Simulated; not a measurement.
Two G0W0 runs on CsGeCl3 (R3m).

```xyz
5
Lattice="3.8468 2.2210 3.1783 -3.8468 2.2210 3.1783 0.0000 -4.4419 3.1783" Properties=species:S:1:pos:R:3 pbc="T T T"
Cs    0.0000    0.0000    9.5197
Ge    0.0000    0.0000    4.9156
Cl    0.0000   -2.0074    6.1725
Cl   -1.7385    1.0037    6.1725
Cl    1.7385    1.0037    6.1725
```

The cell and positions are those that the Materials Project relaxed with its own functionals (PBE, PBE+U or r2SCAN), kept fixed. Spin-orbit coupling is left out unless a run names it. PAW set soft_2, made with PBE.

The first (start PBE, 4×4×4 mesh, 968 empty bands, screening to 190 eV; 1 × NVIDIA H100 80GB HBM3 (shared by 3 runs) with 3 threads of AMD EPYC 7R13 (Zen 3), shared host) gave, on its mesh: starting gap 2.10 eV, G0W0 gap 3.59 eV, RPA ε∞ (mean) 3.78, 45 s.

The second gave: starting gap 2.10 eV, G0W0 gap 3.58 eV, RPA ε∞ (mean) 3.78, 63 s.

Q: What was changed in the input? Choose among start, files, mesh, bands and cutoff, frequency model or another key.

Changed: frequency model from contour deformation to plasmon pole. The starting gap stayed, which rules out the functional and points to the GW step. Other changes could give like numbers; this is the one that was made.

Limits: not at the basis limit; no spin-orbit coupling.

[Paths, hosts, dates, memory and timing lines, banners, echoed tables and standing remarks are left out of the program output.]

[Logs are printed without paths, hosts, clocks, repeated set-up lines and the standing remarks that a program may print on its own settings, such as how far it seeks lower states.]

[Runs of the session that timed out or met a known fault of the program may be left out.]

[Cells called generated may have been cut or substituted from an entry of the Crystallography Open Database or the Materials Project.]

[Hosts, paths, dates, database ids (printed as entryN), source tags and the programs' standing remarks are cut or masked in the printed files.]
